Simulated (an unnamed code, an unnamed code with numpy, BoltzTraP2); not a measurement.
# InP: gap and masses at several levels of theory

Aim: how much do the gap and the masses of InP depend on the level of theory, and what does each level cost?

Method: DFT LDA, scalar-relativistic, plane waves, PAW; PAW set soft_1, in the first sound run; inputs show where later runs differ, in the unnamed code.

The database entry behind the starting cell differs from later determinations by our own check (0.1 to 0.3 % short, probably kX units), so it need not match the best structure at ambient conditions.

### Step 1. Starting point

The structure is cubic, space group F-43m (No. 216). Conventional cell: a = 5.861 Å, b = 5.861 Å, c = 5.861 Å, α = 90.00°, β = 90.00°, γ = 90.00°. In has 4 P at 2.54 Å nearest. P has 4 In at 2.54 Å nearest. Farther neighbours are not listed.

### Step 2. Run at the given cell

The cell keeps its given size, so that the results do not carry the functional's error in volume. Symmetry or small forces leave the ions in place.

The input, input.yaml:

```yaml
crystal:
  lattice:
    - [0.0, 2.9305, 2.9305]
    - [2.9305, 0.0, 2.9305]
    - [2.9305, 2.9305, 0.0]
  atoms:
    - { symbol: In, position: [0.0, 0.0, 0.0] }
    - { symbol: P, position: [0.75, 0.75, 0.75] }
kpoints:
  mp_grid: { grid: [10, 10, 10] }
hamiltonian:
  xc: lda
  pseudopotentials: { kind: paw, paw: { folder: soft_1 }, xc_functional: pbe }
scf:
  occupations: { method: gaussian, width: 0.02 }
output:
  forces: true
  stress: true
  eigenvalues: true
  populations: true
```

Command:

```sh
$ dft run input.yaml --threads 4 --pin off --max-ram 9216MiB --backend cpu --events-out ev --progress --plain --runs-dir out
```

Numbers of over 12 decimals in the logs are rounded to 6 here.

The log of the run:

```text
Engine: dft, aarch64-unknown-linux-gnu
Pseudopotentials: kind: paw
Pseudopotential: In, paw, valence charge 13, recommended cutoff 420 eV (normal), soft_1/In.paw
Pseudopotential: P, paw, valence charge 5, recommended cutoff 420 eV (normal), soft_1/P.paw
Functional definition: SPW92
  exchange = slater_x
  correlation = pw_c
Crystal: 2 atoms, lattice volume = 50.333 Å³
[...]
k-point 1: bands = [... 5 lower, -4.6675, 5.5411, 6.6459, 6.6459, 8.1027, 10.7918, 10.9224, 10.9224]
  k-point 2: bands = [... 5 lower, -4.3343, 3.9993, 6.3577, 6.3577, 8.4235, 11.3017, 11.3017, 11.4061]
  k-point 46: bands = [... 5 lower, -2.2867, 1.0311, 3.8258, 3.8497, 10.4357, 10.6875, 12.7695, 13.2067]
--- Löwdin populations: 2 sites ---
  site symbol       q [e]
     0     In     12.7259
     1      P      5.2263
  spilling = 0.002655 (of n_electrons = 18.000000)
[key lines of the parts left out:]
SCF converged after 7 iterations
Free energy (F): -6183.600913 eV
Fermi energy:    7.014119 eV
P = ⅓ Tr σ = -1.2012 GPa (-12.012 kbar)
```

Elapsed: 1.9 s, on 4 threads of Arm Neoverse N1, shared host; peak memory 0.31 GiB.

This step gave:

```
free energy                         : -6183.6009 eV
pressure                            : -1.201 GPa
energy per atom                     : -3091.8005 eV
volume per atom                     : 25.17 Å³/atom
VBM k                               : 0, 0, 0
CBM k                               : 0, 0, 0
gap on the ground-state mesh        : 0.4800 eV
direct gap on the ground-state mesh : 0.4800 eV
```

At this level the gap is 0.48 eV on the k-mesh of the self-consistent run, which can miss the band edges.

### Step 3. Effective masses

The curvature is taken from levels at small steps around each extremum, in 13 directions and at two step lengths.

input.yaml, the sections that differ from step 2:

```yaml
scf:
  occupations: { method: gaussian, width: 0.01 }
  n_extra_bands: 8
output:
  eigenvalues: true
  eigenstates:
    kpoints:
      - [0.0, 0.0, 0.0]
      - [0.0, 0.003731228, 0.003731228]
      - [0.003731228, 0.0, 0.003731228]
      - [0.003731228, 0.003731228, 0.0]
      - [0.002638377, 0.002638377, 0.005276754]
      - [-0.002638377, 0.002638377, 0.0]
      - [0.002638377, 0.005276754, 0.002638377]
      - [-0.002638377, 0.0, 0.002638377]
      [... 151 more points cut here ...]
checkpoint:
  read: start.run
  write: ck
  compress: false
  write_wavefunctions: false
  write_every: 100000
# crystal, kpoints, hamiltonian: as in step 2
```

The log of the run:

```text
[...]
Crystal: 2 atoms, lattice volume = 50.333 Å³
Basis set: ecut = 420 eV, 941 PW (Γ)
Bands: 17, of which v1, the nominal top of the filled ones, is band 9 counted from 1 (8 counted from 0)
Symmetry: 24 space group operations
[...]
k-points: 47 of 1000 (time reversal used)
[...]
--- Band table (eV; the first three rows and the last of 47) ---
  k-point 0: bands = [... 5 lower, -4.7833, 6.7737, 6.7737, 6.7737, 7.2537, 10.7328, 10.7328, 10.7328, ... 4 higher]
  k-point 1: bands = [... 5 lower, -4.6674, 5.5411, 6.6459, 6.6459, 8.1027, 10.7918, 10.9224, 10.9224, ... 4 higher]
  k-point 2: bands = [... 5 lower, -4.3343, 3.9993, 6.3577, 6.3577, 8.4235, 11.3017, 11.3017, 11.4061, ... 4 higher]
  k-point 46: bands = [... 5 lower, -2.2867, 1.0311, 3.8258, 3.8497, 10.4357, 10.6875, 12.7695, 13.2067, ... 4 higher]
[key lines of the parts left out:]
SCF converged after 3 iterations
Free energy (F): -6183.600913 eV
Fermi energy:    7.013787 eV
```

Run time: 5.3 s. Hardware: 4 threads; peak memory 0.31 GiB; 20 s of CPU time.

This step gave:

* gap: 0.48 eV
* least direct gap at the extrema: 0.48 eV

Principal masses from central differences at 0.008 and 0.03 1/Å; none where several bands meet, where no mass tensor could be fitted or where the gap at the point is too small for a parabola. Band extrema:

| band | point | k1 | k2 | k3 | valleys in the zone | degeneracy | E - E_VBM (eV) | direct gap there (eV) | m1 (m_e) | m2 (m_e) | m3 (m_e) | DOS mass of one valley (m_e) | conductivity mass (m_e) | non-parabolicity (1/eV) |
| --- | --- | --- | --- | --- | --- | --- | --- | --- | --- | --- | --- | --- | --- | --- |
| conduction | Γ | 0 | 0 | 0 | 1 | 1 | 0.48 | 0.48 | 0.0386 | 0.0386 | 0.0386 | 0.0386 | 0.0386 | 2.1 |
| conduction | L | 0 | 0 | -0.5 | 4 | 1 | 1.306 | 2.296 | 0.132 | 0.132 | 2.15 | 0.335 | 0.192 | - |
| valence | Γ | 0 | 0 | 0 | 1 | 3 | 0 | 0.48 | - | - | - | - | - | - |

The refined gap is 0.480 eV, within a few meV of the value on the ground-state mesh. The valence top is threefold here, which spin–orbit coupling would split.

### Step 4. Self-consistent run, r2SCAN

The same cell under r2SCAN, with the cutoff that its files recommend.

This step: DFT r2SCAN, scalar-relativistic, plane waves, PAW; PAW set soft_1 (unnamed code).

input.yaml, the sections that differ from step 3:

```yaml
hamiltonian:
  xc: r2scan
  pseudopotentials: { kind: paw, paw: { folder: soft_1 } }
scf:
  occupations: { method: gaussian, width: 0.01 }
output:
  forces: true
  stress: true
  eigenvalues: true
  populations: true
# crystal, kpoints: as in step 3
# checkpoint: removed
```

The log of the run:

```text
[...]
Crystal: 2 atoms, lattice volume = 50.333 Å³
Basis set: ecut = 500 eV, 1243 PW (Γ), exchange–correlation on 128×128×128 points (64 copies of the dense FFT grid, shifted against one another)
Bands: 13, of which v1, the nominal top of the filled ones, is band 9 counted from 1 (8 counted from 0)
[... 1 set-up line as in the run before ...]
[...]
k-point 1: bands = [... 5 lower, -5.0263, 5.7474, 6.7245, 6.7245, 8.7340, 11.3546, 11.4722, 11.4722]
  k-point 2: bands = [... 5 lower, -4.6790, 4.1473, 6.4332, 6.4332, 9.0698, 11.8593, 11.8593, 12.0343]
  k-point 46: bands = [... 5 lower, -2.5934, 1.1212, 3.8489, 3.8983, 10.9312, 11.2579, 13.4656, 13.8575]
--- Löwdin populations: 2 sites ---
  site symbol       q [e]
     0     In     12.6309
     1      P      5.3177
  spilling = 0.002855 (of n_electrons = 18.000000)
[key lines of the parts left out:]
SCF converged after 7 iterations
Free energy (F): -6371.795504 eV
Fermi energy:    7.432693 eV
P = ⅓ Tr σ = 1.7105 GPa (17.105 kbar)
```

Run time: 4.7 s. Hardware: 4 threads; peak memory 0.47 GiB; 17 s of CPU time.

This step gave:

| Property | Result |
| --- | --- |
| free energy | -6371.7955 eV |
| pressure | 1.710 GPa |
| energy per atom | -3185.8978 eV |
| gap on the ground-state mesh | 1.161 eV |
| direct gap on the ground-state mesh | 1.161 eV |

At this level the gap is 1.16 eV on the k-mesh of the self-consistent run, which can miss the band edges.

### Step 5. Effective masses, r2SCAN

input.yaml, the sections that differ from step 4:

```yaml
scf:
  occupations: { method: gaussian, width: 0.01 }
  n_extra_bands: 8
output:
  eigenvalues: true
  eigenstates:
    kpoints:
      - [0.0, 0.0, 0.0]
      - [0.0, 0.003731228, 0.003731228]
      - [0.003731228, 0.0, 0.003731228]
      - [0.003731228, 0.003731228, 0.0]
      - [0.002638377, 0.002638377, 0.005276754]
      - [-0.002638377, 0.002638377, 0.0]
      - [0.002638377, 0.005276754, 0.002638377]
      - [-0.002638377, 0.0, 0.002638377]
      [... 204 more points cut here ...]
checkpoint:
  read: start.run
  write: ck
  compress: false
  write_wavefunctions: false
  write_every: 100000
# crystal, kpoints, hamiltonian: as in step 4
```

The log of the run:

```text
[...]
Crystal: 2 atoms, lattice volume = 50.333 Å³
Basis set: ecut = 500 eV, 1243 PW (Γ), exchange–correlation on 128×128×128 points (64 copies of the dense FFT grid, shifted against one another)
Bands: 17, of which v1, the nominal top of the filled ones, is band 9 counted from 1 (8 counted from 0)
[... 1 set-up line as in the run before ...]
[...]
k-points: 47 of 1000 (time reversal used)
[...]
--- Band table (eV; the first three rows and the last of 47) ---
  k-point 0: bands = [... 5 lower, -5.1475, 6.8522, 6.8522, 6.8522, 8.0131, 11.2780, 11.2780, 11.2780, ... 4 higher]
  k-point 1: bands = [... 5 lower, -5.0263, 5.7474, 6.7246, 6.7246, 8.7340, 11.3547, 11.4722, 11.4722, ... 4 higher]
  k-point 2: bands = [... 5 lower, -4.6790, 4.1473, 6.4332, 6.4332, 9.0698, 11.8593, 11.8593, 12.0343, ... 4 higher]
  k-point 46: bands = [... 5 lower, -2.5934, 1.1213, 3.8489, 3.8983, 10.9312, 11.2579, 13.4656, 13.8575, ... 4 higher]
[key lines of the parts left out:]
SCF converged after 3 iterations
Free energy (F): -6371.795504 eV
Fermi energy:    7.432715 eV
```

It took 14 s on 4 threads; peak memory 0.44 GiB; 55 s of CPU time.

This step gave:

- gap: 1.161 eV
- least direct gap at the extrema: 1.161 eV

Principal masses from central differences at 0.008 and 0.03 1/Å; none where several bands meet, where no mass tensor could be fitted or where the gap at the point is too small for a parabola. Band extrema:

| band | point | k1 | k2 | k3 | valleys in the zone | degeneracy | E - E_VBM (eV) | direct gap there (eV) | m1 (m_e) | m2 (m_e) | m3 (m_e) | DOS mass of one valley (m_e) | conductivity mass (m_e) | non-parabolicity (1/eV) |
| --- | --- | --- | --- | --- | --- | --- | --- | --- | --- | --- | --- | --- | --- | --- |
| conduction | Γ | 0 | 0 | 0 | 1 | 1 | 1.161 | 1.161 | 0.0812 | 0.0812 | 0.0812 | 0.0812 | 0.0812 | 0.97 |
| conduction | L | 0 | 0 | -0.5 | 4 | 1 | 1.857 | 2.866 | 0.146 | 0.146 | 2.06 | 0.353 | 0.211 | - |
| conduction | X | 0 | -0.5 | -0.5 | 3 | 1 | 2.005 | 4.417 | 0.256 | 0.256 | 2.14 | 0.519 | 0.362 | - |
| valence | Γ | 0 | 0 | 0 | 1 | 3 | 0 | 1.161 | - | - | - | - | - | - |

The gap goes from 0.48 eV at the first level to 1.16 eV.

### Step 6. Ground state, LDA with spin–orbit coupling

This step: DFT LDA, spin-orbit coupling, plane waves, PAW; PAW set soft_1 (unnamed code).

input.yaml, the sections that differ from step 5:

```yaml
hamiltonian:
  xc: lda
  pseudopotentials: { kind: paw_fr, paw: { folder: soft_1 }, xc_functional: pbe }
scf:
  occupations: { method: gaussian, width: 0.01 }
output:
  forces: true
  stress: true
  eigenvalues: true
  populations: true
magnetization:
  noncollinear: true
  spin_orbit: true
# crystal, kpoints: as in step 5
# checkpoint: removed
```

The log of the run:

```text
[...]
non-collinear run that drives no moment, with spin-orbit: no starting moment large enough to seed its density (crystal.atoms[].spin), no starting occupations that ask for one, no magnetisation constraint and no magnetic field, so the semilocal B_xc is pinned to zero
Crystal: 2 atoms, lattice volume = 50.333 Å³
Basis set: ecut = 420 eV, 941 PW (Γ)
[...]
k-point 2: bands = [... 14 lower, 6.3042, 6.3042, 6.3934, 6.4075, 8.4195, 8.4195, 11.1037, 11.1037, ... 4 higher]
  k-point 46: bands = [... 14 lower, 3.7230, 3.8223, 3.8722, 3.9123, 10.4044, 10.4571, 10.6780, 10.6981, ... 4 higher]
--- Löwdin populations: 2 sites ---
  site symbol       q [e]
     0     In     12.7278
     1      P      5.2243
  spilling = 0.002659 (of n_electrons = 18.000000)
[key lines of the parts left out:]
SCF converged after 6 iterations
Magnetization: |M| = 0.0000 μB,  M = (+0.0000, +0.0000, +0.0000) μB
Free energy (F): -6185.446710 eV
Fermi energy:    7.029903 eV
P = ⅓ Tr σ = -1.2769 GPa (-12.769 kbar)
```

Wall time 7.5 s (4 threads); peak memory 0.48 GiB.

Numbers from this step:

```yaml
free_energy: -6185.4467 eV
pressure: -1.277 GPa
energy_per_atom: -3092.7234 eV
gap_on_the_ground_state_mesh: 0.4504 eV
direct_gap_on_the_ground_state_mesh: 0.4504 eV
```

For the gap on the ground-state mesh, step 2 gave 0.480 eV; this run, with LDA spin-orbit and smearing width 0.01 eV, gives 0.450 eV.

### Step 7. Effective masses, LDA with spin–orbit coupling

input.yaml, the sections that differ from step 6:

```yaml
scf:
  occupations: { method: gaussian, width: 0.01 }
  n_extra_bands: 16
output:
  eigenvalues: true
  eigenstates:
    kpoints:
      - [0.0, 0.0, 0.0]
      - [0.0, 0.003731228, 0.003731228]
      - [0.003731228, 0.0, 0.003731228]
      - [0.003731228, 0.003731228, 0.0]
      - [0.002638377, 0.002638377, 0.005276754]
      - [-0.002638377, 0.002638377, 0.0]
      - [0.002638377, 0.005276754, 0.002638377]
      - [-0.002638377, 0.0, 0.002638377]
      [... 151 more points cut here ...]
checkpoint:
  read: start.run
  write: ck
  compress: false
  write_wavefunctions: false
  write_every: 100000
# crystal, kpoints, hamiltonian, magnetization: as in step 6
```

The log of the run:

```text
[...]
Crystal: 2 atoms, lattice volume = 50.333 Å³
Basis set: ecut = 420 eV, 941 PW (Γ)
Bands: 34, of which v1, the nominal top of the filled ones, is band 18 counted from 1 (17 counted from 0)
Symmetry: 24 space group operations + 24 with time reversal
[...]
k-points: 47 of 1000 (time reversal used)
Projection manifold: j_resolved (fully-relativistic pseudo-atomic orbitals)
[...]
k-point 0: bands = [... 14 lower, 6.8047, 6.8047, 6.8047, 6.8047, 7.2551, 7.2551, 10.4112, 10.4112, ... 12 higher]
  k-point 1: bands = [... 14 lower, 6.6018, 6.6018, 6.6762, 6.6858, 8.1009, 8.1009, 10.5863, 10.5863, ... 12 higher]
  k-point 2: bands = [... 14 lower, 6.3042, 6.3042, 6.3934, 6.4075, 8.4196, 8.4196, 11.1037, 11.1037, ... 12 higher]
  k-point 46: bands = [... 14 lower, 3.7230, 3.8223, 3.8722, 3.9123, 10.4044, 10.4572, 10.6780, 10.6981, ... 12 higher]
[key lines of the parts left out:]
SCF converged after 3 iterations
Magnetization: |M| = 0.0000 μB,  M = (+0.0000, +0.0000, +0.0000) μB
Free energy (F): -6185.446710 eV
Fermi energy:    7.029958 eV
```

It took 27 s on 4 threads; peak memory 0.51 GiB.

This step gave:

| Item | Value |
| --- | --- |
| gap | 0.4504 eV |
| valence splittings | 0.1065 eV below the top, at the valence-band maximum |
| split-off energy at Γ | 0.1065 eV |
| least direct gap at the extrema | 0.4504 eV |

Principal masses from central differences at 0.008 and 0.03 1/Å; none where several bands meet, where no mass tensor could be fitted or where the gap at the point is too small for a parabola. Band extrema:

| band | point | k1 | k2 | k3 | valleys in the zone | degeneracy | E - E_VBM (eV) | direct gap there (eV) | m1 (m_e) | m2 (m_e) | m3 (m_e) | DOS mass of one valley (m_e) | conductivity mass (m_e) | non-parabolicity (1/eV) |
| --- | --- | --- | --- | --- | --- | --- | --- | --- | --- | --- | --- | --- | --- | --- |
| conduction | Γ | 0 | 0 | 0 | 1 | 2 | 0.4504 | 0.4504 | 0.0387 | 0.0387 | 0.0387 | 0.0387 | 0.0387 | 2.1 |
| conduction | L | 0 | 0 | -0.5 | 4 | 2 | 1.275 | 2.242 | 0.133 | 0.133 | 2.16 | 0.336 | 0.193 | - |
| valence | Γ | 0 | 0 | 0 | 1 | 4 | 0 | 0.4504 | - | - | - | - | - | - |

The gap goes from 0.48 eV at the first level to 0.45 eV, with spin–orbit coupling as the only change.

### Step 8. The levels side by side

This step: a comparison of the levels above (unnamed code with numpy post-processing).

Conductivity masses. Electrons: from the curvature at the edge. Holes: thermal values at 300 K, over all valleys and branches. CPU times add up the ground-state, band and mass runs of each level on shared hosts; where the first level's ground state is a relaxation, they do not compare like with like.

| level | gap (eV) | VBM | CBM | electron conductivity mass (mₑ) | hole conductivity mass (mₑ) | CPU (s) |
| --- | --- | --- | --- | --- | --- | --- |
| LDA, PAW | 0.480 | Γ | Γ | 0.0386 | 0.458 | 57 |
| r2SCAN, PAW | 1.161 | Γ | Γ | 0.0812 | 0.48 | 128 |
| LDA, spin-orbit coupling, PAW | 0.450 | Γ | Γ | 0.0387 | 0.54 | 276 |

### Step 9. Outcome

```yaml
lda_paw: gap 0.48 eV, Γ to Γ, electron conductivity mass 0.0386 mₑ
r2scan_paw: gap 1.16 eV, Γ to Γ, electron conductivity mass 0.0812 mₑ
lda_spin_orbit_coupling_paw: gap 0.45 eV, Γ to Γ, electron conductivity mass 0.0387 mₑ
```

What this shows: The electron mass follows the gap, from 0.039 to 0.081 mₑ, so it needs a level that gets the gap right. At the common cell the levels leave pressures from -1.3 to 1.7 GPa; each relaxed on its own would give another gap. Spin–orbit coupling changes the gap by -0.03 eV. The widest gap comes from a level without spin–orbit coupling, which acts on the edges that have heavy-atom p or d character. Every level here is semilocal, and such functionals tend to give gaps that are too small, so their spread is no measure of the error. All levels share one cell, so the differences come from the level of theory, with the cutoffs and files that go with it.

[Launcher and loader lines and one remark on files are left out of these logs.]

[Logs are printed without paths, hosts, clocks, repeated set-up lines and the standing remarks that a program may print on its own settings, such as how far it seeks lower states.]

[Hosts, paths, dates, database ids (printed as entryN), source tags and the programs' standing remarks are cut or masked in the printed files.]
